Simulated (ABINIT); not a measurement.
## AlP (F-43m): ε∞ against volume

The cell of AlP (F-43m) is scaled evenly and the response computed anew at each volume, on one mesh.

Cell: a, b, c = 3.854, 3.854, 3.854 Å (primitive vectors), 2 atoms.

Method: ABINIT 10.8.3, LDA, independent particles, k-mesh 10×10×10, Lorentzian half width 0.04 eV.

Launch of the response step: `optic optic.abi`. The series took 2.8 min in all, its band step included, on 4 threads of Intel(R) Xeon(R) Processor @ 2.70GHz, on a shared host.

| V/V₀ | V (Å³, primitive cell) | ε∞ |
| --- | --- | --- |
| 0.94 | 38.06 | 9.1038 |
| 0.97 | 39.28 | 9.1211 |
| 1.00 | 40.49 | 9.1602 |
| 1.03 | 41.71 | 9.2194 |
| 1.06 | 42.92 | ? |

For small changes the quantity should be close to linear in ln V.

Working, on the rows shown:

| x = ln(V/V₀) | y = ε∞ |
| --- | --- |
| -0.0618754 | 9.1038 |
| -0.0304592 | 9.1211 |
| 0 | 9.1602 |
| 0.0295588 | 9.2194 |

Means: x̄ = -0.015694, ȳ = 9.1511. Σ(x − x̄)(y − ȳ) = 0.005861, Σ(x − x̄)² = 0.004645. Slope = 0.005861 / 0.004645 = 1.262; intercept = ȳ − slope · x̄ = 9.1709. The line misses the rows shown by at most 0.011.

What does the fit predict for the withheld row, and how well does it do?

At x = 0.058269 the line gives y = 9.2445. The run gave 9.3002, so the extrapolation is off by 0.056, 28 % of the range in the table. Beyond its data the fit drifts from the curve.

Between the rows on either side of x = 0 the slope is (9.2194 − 9.1211) / (0.029559 − (-0.030459)) = 1.638. So d ln ε∞/d ln V = +0.18 at V₀: ε∞ falls under slight compression. Fixed polarisabilities with Lorentz local fields (Clausius-Mossotti) would give −(ε − 1)(ε + 2)/3ε = -3.31, so the polarisability itself falls as the cell is compressed. The cell comes from an older database entry, whose edges can be off by a per cent or so. Excitons are left out and so are local fields; LDA gaps are as a rule too small. The values come from a sum over the points of one k-mesh and carry its error, which grows as the direct gap shrinks.
